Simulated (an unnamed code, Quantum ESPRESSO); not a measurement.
# SnS2 [001], 1T: uniaxial strain and lateral response

The c axis is held at a set length while the cell relaxes sideways. How do the lateral strain and the stress follow? The strained cell has c along the load; unstrained it is a = 3.6566 Å, b = 3.6566 Å, c = 5.6605 Å, α = 90.00°, β = 90.00°, γ = 120.00°, with 3 atoms.

Calculated with Quantum ESPRESSO 7.5, PBE-D3(BJ), GBRV 1.5 ultrasoft potentials, cutoff 680 eV, Fermi–Dirac smearing 0.02 eV, k-mesh 9×9×5, no spin polarisation, no spin-orbit coupling.

Relaxed positions at 0 %:

```csv
atom,x,y,z
Sn,0.0000,0.0000,0.0000
S,0.6667,0.3333,0.7390
S,0.3333,0.6667,0.2610
```

```csv
ε_c (%),a (Å),c (Å),ε_a (%),"σ (GPa, tension positive)"
−3,3.6726,5.4907,0.436,−1.19
−2,3.6670,5.5473,0.283,−0.74
0,3.6570,5.6605,0.010,0.00
1,3.6529,5.7172,−0.103,0.33
2,3.6492,5.7738,−0.204,0.63
3,3.6459,5.8304,−0.292,0.90
```

**Question.** Fit both responses and give the free strain and the stress at −1 %, a row left out above.

Least squares with y = y0 + y1 ε + y2 ε² (ε in %) gives ε_a = 0.011 + (−0.1214) ε + (0.0068) ε² and σ = 0.00 + (0.346) ε + (−0.016) ε² GPa. The linear terms put the ratio of free to applied strain at −0.121 and the Young modulus at 35 GPa.

At −1 % the free strain comes out as 0.140 %. The run itself gives 0.140 %, so the estimate misses by 0.000 %, a rounding's worth.

The stress comes out as −0.36 GPa. The run itself gives −0.36 GPa, so the estimate misses by 0.00 GPa, a rounding's worth.

The negative ε² term means that the crystal stiffens in compression and softens in tension.

The same fit over all rows at other levels or in other programs gives the strain ratio = −0.086 with PBE-D3(BJ) (unnamed code).

Measured cost of this study's runs, whether or not they are used above (PBE-D3(BJ), SnS2, 3 atoms, k-mesh 9×9×5), on shared hosts:

| program | run | cutoff | hardware | runs | wall time |
| --- | --- | --- | --- | --- | --- |
| unnamed code | cell relaxation | 600 eV | 4 threads of Intel Xeon 6975P-C (Granite Rapids) | 1 | 4.8 s |
| unnamed code | cell relaxation and bands | 600 eV | 4 threads of Intel Xeon 6975P-C (Granite Rapids) | 7 | 5.5 to 12 s each |

[Logs are printed without paths, hosts, clocks, repeated set-up lines and the standing remarks that a program may print on its own settings, such as how far it seeks lower states.]
